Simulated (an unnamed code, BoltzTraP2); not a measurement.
# MgO: band edges, effective masses and transport

How do electrons and holes move in MgO? Find the band edges, their curvature and the transport coefficients against doping.

Main program and level: unnamed code; DFT PBEsol, scalar-relativistic, plane waves, PAW.

This is a report of a sequence of runs, with most program output left out.

**1. Set-up**

Symmetry: P-6m2, No. 187, hexagonal system. Conventional cell: a = 2.938 Å, b = 2.938 Å, c = 2.680 Å, α = 90.00°, β = 90.00°, γ = 120.00°. Nearest to Mg lie 6 O at 2.16 Å. O has 6 Mg at 2.16 Å nearest. Farther neighbours and most contacts between anions are not listed.

As a file:

```cif
data_structure
_symmetry_space_group_name_H-M 'P 1'
_symmetry_Int_Tables_number 1
_cell_length_a 2.9380
_cell_length_b 2.9380
_cell_length_c 2.6797
_cell_angle_alpha 90.000
_cell_angle_beta 90.000
_cell_angle_gamma 120.000
_cell_volume 20.03
loop_
_atom_site_label
_atom_site_type_symbol
_atom_site_fract_x
_atom_site_fract_y
_atom_site_fract_z
_atom_site_occupancy
Mg1 Mg 0.00000 0.00000 0.00000 1
O2 O 0.33333 0.66667 0.50000 1
```

**2. A first look on a coarse mesh**

A coarse mesh with broad smearing shows cheaply whether there is a gap and how far the cell is from rest. The later settings follow from it.

input.yaml

```yaml
crystal:
  lattice:
    - [2.938021, 0.0, 0.0]
    - [-1.46901, 2.544401, 0.0]
    - [0.0, 0.0, 2.67968]
  atoms:
    - { symbol: Mg, position: [0.0, 0.0, 0.0] }
    - { symbol: O, position: [0.333333, 0.666667, 0.5] }
kpoints:
  mp_grid: { grid: [9, 9, 6] }
hamiltonian:
  xc: pbesol
scf:
  occupations: { method: gaussian, width: 0.1 }
output:
  forces: true
  stress: true
  eigenvalues: true
```

Run with:

```sh
$ dft run input.yaml --threads 2 --pin off --max-ram 5120MiB --backend cpu --events-out ev --progress --plain --runs-dir out
```

It took 0.66 s on 2 threads of Arm Neoverse V2, shared host; peak memory 0.25 GiB; 1.2 s of CPU time.

A gap read on the k-mesh alone can miss the band edges.

Numbers from this step:

- free energy: -2475.1802 eV
- pressure: -3.872 GPa
- energy per atom: -1237.5901 eV
- volume per atom: 10.02 Å³
- VBM k: 0.3333, 0.3333, 0
- CBM k: 0, 0, 0
- gap on the ground-state mesh: 2.921 eV
- direct gap on the ground-state mesh: 3.326 eV

The cell starts stretched (-3.9 GPa), and the mesh shows a gap of 2.92 eV.

**3. Relaxation**

Gaps and masses hang on the geometry, which is therefore relaxed at this level first.

input.yaml, the sections that differ from step 2:

```yaml
kpoints:
  mp_grid: { grid: [9, 9, 8] }
scf:
  occupations: { method: gaussian, width: 0.02 }
output:
  forces: true
  stress: true
  eigenvalues: true
  write_density: true
  write_potential: true
  elf: true
  volumetric_format: npy
relax:
  adjacent_minimum: "off"
  f_tol: 0.005
  max_steps: 80
  cell: { stress_tol: 0.05 }
# crystal, hamiltonian: as in step 2
```

Wall time 7.5 s (2 threads); peak memory 0.28 GiB.

Relaxation path:

```
step  energy less that of the first step (eV)  largest force component (eV/Å)  pressure (GPa)  volume (Å³)
   1                                   0.0000                          0.0000           -3.87        20.03
   2                                  -0.0057                          0.0000           -2.10        19.77
   3                                  -0.0087                          0.0000            0.30        19.46
   4                                  -0.0087                          0.0000            0.02        19.49
   5                                  -0.0087                          0.0000            0.00        19.50
  6*                                  -0.0069                          0.0000           -0.18        19.50
   7                                  -0.0070                          0.0000            0.00        19.47
  8*                                  -0.0069                          0.0000           -0.01        19.47
```

Relaxation steps marked * repeat the geometry before them on a plane-wave basis chosen anew for their cell, so energy and pressure can jump there.

Forces are held to the 12 operations that the run works with; a distortion that breaks them can't arise in this run.

```
conventional cell, symmetrised  before  after  change
                         a (Å)   2.938  2.909  -1.0 %
                         b (Å)   2.938  2.909  -1.0 %
                         c (Å)   2.680  2.657  -0.8 %
              volume (Å³/atom)   10.02   9.74  -2.8 %
```

The relaxed structure:

```
Mg O
1.0
     2.90894    0.00000    0.00000
    -1.45447    2.51921    0.00000
     0.00000    0.00000    2.65721
Mg O
1 1
Direct
  0.00000 0.00000 0.00000
  0.33333 0.66667 0.50000
```

Numbers from this step:

* free energy: -2475.1878 eV
* pressure: -0.006722 GPa
* energy per atom: -1237.5939 eV
* volume per atom: 9.736 Å³
* gap on the ground-state mesh: 3.141 eV
* direct gap on the ground-state mesh: 3.556 eV

ELF in the ac plane at fractional y = 0.667, with atoms of O within 0.2 Å of it. It is the smooth field of the valence electrons, not physical close to the nuclei.

Ten even steps from '0' (0.02) to '9' (0.82):
```
001222221000000
024566654200000
257899987520000
489999999841001
699998999962002
799964699973003
799842489973113
799964699973003
699998999962002
489999999841001
257899987520000
024566654200000
001222221000000
000000000000000
```
Columns run along a (2.9 Å), rows up along c (2.7 Å). Atoms in or near the plane, at fractional coordinates: O at (0.33, 0.50).

Electrostatic potential energy in the ac plane at fractional y = 0.667, with atoms of O within 0.2 Å of it. With pseudopotentials it is smooth inside the atoms' cores, unlike the true potential.

Values in eV, 14 rows by 15 columns:
```
  4   7   9  11  12  12  12  11   9   7   4   2   0   0   2
  6   8  10  10  11  12  11  10  10   8   6   4   3   3   4
  8   9  10  11   8   6   8  11  10   9   8   6   5   5   6
 10  10   9  -1 -13 -16 -13  -1   9  10  10   9   8   8   8
 10  11   0 -21 -28 -32 -28 -21  -1  11  10  10  10  10  10
 11   9 -12 -28 -37 -37 -37 -28 -12   9  11  12  11  11  12
 12   8 -15 -30 -37 -37 -37 -30 -15   8  12  12  12  12  12
 11   9 -12 -28 -37 -37 -37 -28 -12   9  11  12  11  11  12
 10  11   0 -21 -28 -32 -28 -21  -1  11  10  10  10  10  10
 10  10   9  -1 -13 -16 -13  -1   9  10  10   9   8   8   8
  8   9  10  11   8   6   8  11  10   9   8   6   5   5   6
  6   8  10  10  11  12  11  10  10   8   6   4   3   3   4
  4   7   9  11  12  12  12  11   9   7   4   2   0   0   2
  4   6   9  10  11  12  11  10   9   6   4   1  -1  -1   1
```
Columns run along a (2.9 Å; values clipped at the 3rd and 97th percentile), rows up along c (2.7 Å). Atoms in or near the plane, at fractional coordinates: O at (0.33, 0.50).

Valence density in the ac plane at fractional y = 0.667, with atoms of O within 0.2 Å of it. It is the smooth field of the valence electrons, not physical close to the nuclei.

Ten even steps from '0' (0.1 e/Å³) to '9' (7.6 e/Å³):
```
000000000000000
000000000000000
000001000000000
000122210000000
001356531000000
002589852000000
012599952100000
002589852000000
001356531000000
000122210000000
000001000000000
000000000000000
000000000000000
000000000000000
```
Columns run along a (2.9 Å), rows up along c (2.7 Å). Atoms in or near the plane, at fractional coordinates: O at (0.33, 0.50).

**4. Tighter thresholds**

The runs that follow take small differences, which need a base closer to rest than an ordinary relaxation gives.

input.yaml

```yaml
crystal:
  lattice:
    - [2.9089386676, -2.858e-07, 0.0]
    - [-1.4544690863, 2.5192149271, 0.0]
    - [0.0, 0.0, 2.6572080787]
  atoms:
    - { symbol: Mg, position: [0.0, 0.0, 0.0] }
    - { symbol: O, position: [0.3333333333, 0.6666666667, 0.5] }
kpoints:
  mp_grid: { grid: [9, 9, 8] }
hamiltonian:
  xc: pbesol
scf:
  occupations: { method: fixed }
output:
  forces: true
  stress: true
  eigenvalues: true
relax:
  adjacent_minimum: "off"
  f_tol: 0.001
  max_steps: 60
  cell: { stress_tol: 0.01 }
```

The job ended after 1.9 s (2 threads; peak memory 0.27 GiB; 3.6 s of CPU time).

Little changed from the start: no atom moved by 0.005 Å and no cell edge by 0.1 %.

**5. Bands over the whole zone**

Transport needs the bands over the whole zone. They are solved at fixed density on 18×18×18 points, with empty bands.

input.yaml, the sections that differ from step 4:

```yaml
kpoints:
  mp_grid: { grid: [9, 9, 8] }
  band_path:
    path:
      - [[0.0, 0.0, 0.0], [0.5, 0.0, 0.0], [0.33333333, 0.33333333, 0.0], [0.0, 0.0, 0.0], [0.0, 0.0, 0.5], [0.5, 0.0, 0.5], [0.33333333, 0.33333333, 0.5], [0.0, 0.0, 0.5]]
      - [[0.5, 0.0, 0.5], [0.5, 0.0, 0.0]]
      - [[0.33333333, 0.33333333, 0.5], [0.33333333, 0.33333333, 0.0]]
    npoints: 8
scf:
  occupations: { method: gaussian, width: 0.01 }
  n_extra_bands: 8
output:
  eigenvalues: true
  boltztrap: { nscf_kmesh: [18, 18, 18] }
checkpoint:
  read: start.run
  write: ck
  compress: false
  write_wavefunctions: false
  write_every: 100000
# crystal, hamiltonian: as in step 4
# relax: removed
```

Run time: 4.8 s. Hardware: 2 threads; peak memory 0.28 GiB.

Numbers from this step:

```
gap on the ground-state mesh : 3.142 eV
```

Electronic bands along the path, in eV, zero at the Fermi level of the run; v1 is the highest filled band, c1 the lowest empty one:

```
    point     v3     v2     v1    c1
        Γ  -2.18  -2.18  -1.99  1.57
  halfway  -4.81  -2.57  -1.81  3.92
        M  -6.62  -2.92  -1.62  5.05
  halfway  -6.29  -3.90  -1.60  6.05
        K  -5.38  -5.37  -1.57  6.94
  halfway  -5.09  -3.01  -1.76  4.54
        Γ  -2.18  -2.18  -1.99  1.57
  halfway  -5.00  -1.93  -1.93  3.87
        A  -7.10  -1.66  -1.66  6.86
  halfway  -6.34  -3.54  -2.06  5.90
        L  -5.40  -5.04  -2.42  4.22
  halfway  -5.31  -4.81  -3.08  4.46
        H  -5.19  -4.15  -4.14  4.72
  halfway  -6.13  -3.77  -2.38  5.61
        A  -7.10  -1.66  -1.66  6.86
jump to L  -5.40  -5.04  -2.42  4.22
  halfway  -5.92  -3.72  -2.68  5.40
        M  -6.62  -2.92  -1.62  5.05
jump to H  -5.19  -4.15  -4.14  4.72
  halfway  -4.84  -4.80  -3.57  6.03
        K  -5.38  -5.37  -1.57  6.94
```

On this path the gap is indirect, 3.14 eV, with the valence top at K and the conduction bottom at Γ. The least direct gap is 3.56 eV.

**6. Curvature at the band edges**

The curvature is taken from levels at small steps around each extremum, in 13 directions and at two step lengths.

input.yaml, the sections that differ from step 5:

```yaml
kpoints:
  mp_grid: { grid: [9, 9, 8] }
output:
  eigenvalues: true
  eigenstates:
    kpoints:
      - [0.0, 0.0, 0.0]
      - [0.003703776, -0.001851888, 0.0]
      - [0.0, 0.003207564, 0.0]
      - [0.0, 0.0, 0.003383262]
      - [0.002618965, 0.000958608, 0.0]
      - [0.002618965, -0.003577573, 0.0]
      - [0.002618965, -0.001309482, 0.002392328]
      - [0.002618965, -0.001309482, -0.002392328]
      [... 151 more points cut here ...]
# crystal, hamiltonian, scf, checkpoint: as in step 5
```

The job ended after 2.6 s (2 threads; peak memory 0.26 GiB; 5 s of CPU time).

Numbers from this step:

```yaml
gap: 3.142 eV
least_direct_gap_at_the_extrema: 3.556 eV
```

Principal masses from central differences at 0.008 and 0.03 1/Å; none where several bands meet, where no mass tensor could be fitted or where the gap at the point is too small for a parabola. Band extrema:

```
      band  point      k1      k2    k3  valleys in the zone  degeneracy  E - E_VBM (eV)  direct gap there (eV)  m1 (m_e)  m2 (m_e)  m3 (m_e)  DOS mass of one valley (m_e)  conductivity mass (m_e)  non-parabolicity (1/eV)
conduction      Γ       0       0     0                    1           1           3.142                  3.556     0.289     0.309     0.309                         0.302                    0.302                        -
   valence      K  0.3333  0.3333     0                    2           1               0                  8.507     0.461        12        12                          4.05                     1.29                        -
   valence      A       0       0  -0.5                    1           2         -0.0853                  8.512         -         -         -                             -                        -                        -
```

Cartesian directions of the cell. Directional masses, by row:

```
      band  point  branch from the edge  offset from the edge (eV)  m along 100 (m_e)  m along 010 (m_e)  m along 001 (m_e)  m along 110 (m_e)  m along 101 (m_e)  m along 011 (m_e)  m along 111 (m_e)
conduction      Γ                     1                          0              0.309              0.309              0.289              0.309              0.299              0.299              0.302
   valence      K                     1                          0                 12                 12              0.461                 12              0.889              0.889               1.29
   valence      A                     1                          0               2.86               2.86               3.87               2.86               3.29               3.29               3.13
   valence      A                     2                          0              0.534              0.534               3.87              0.534              0.938              0.938              0.749
```

The band alignment (eV, zero at the valence-band maximum):

```
              energy (eV)
conduction Γ         3.14
   valence K         0.00
   valence A        -0.09
   valence A        -0.09
```

The refined gap is 3.142 eV, within a few meV of the value on the ground-state mesh.

[end of part 1 of 3]

[Launcher and loader lines and one remark on files are left out of these logs.]

[Logs are printed without paths, hosts, clocks, repeated set-up lines and the standing remarks that a program may print on its own settings, such as how far it seeks lower states.]

[Hosts, paths, dates, database ids (printed as entryN), source tags and the programs' standing remarks are cut or masked in the printed files.]
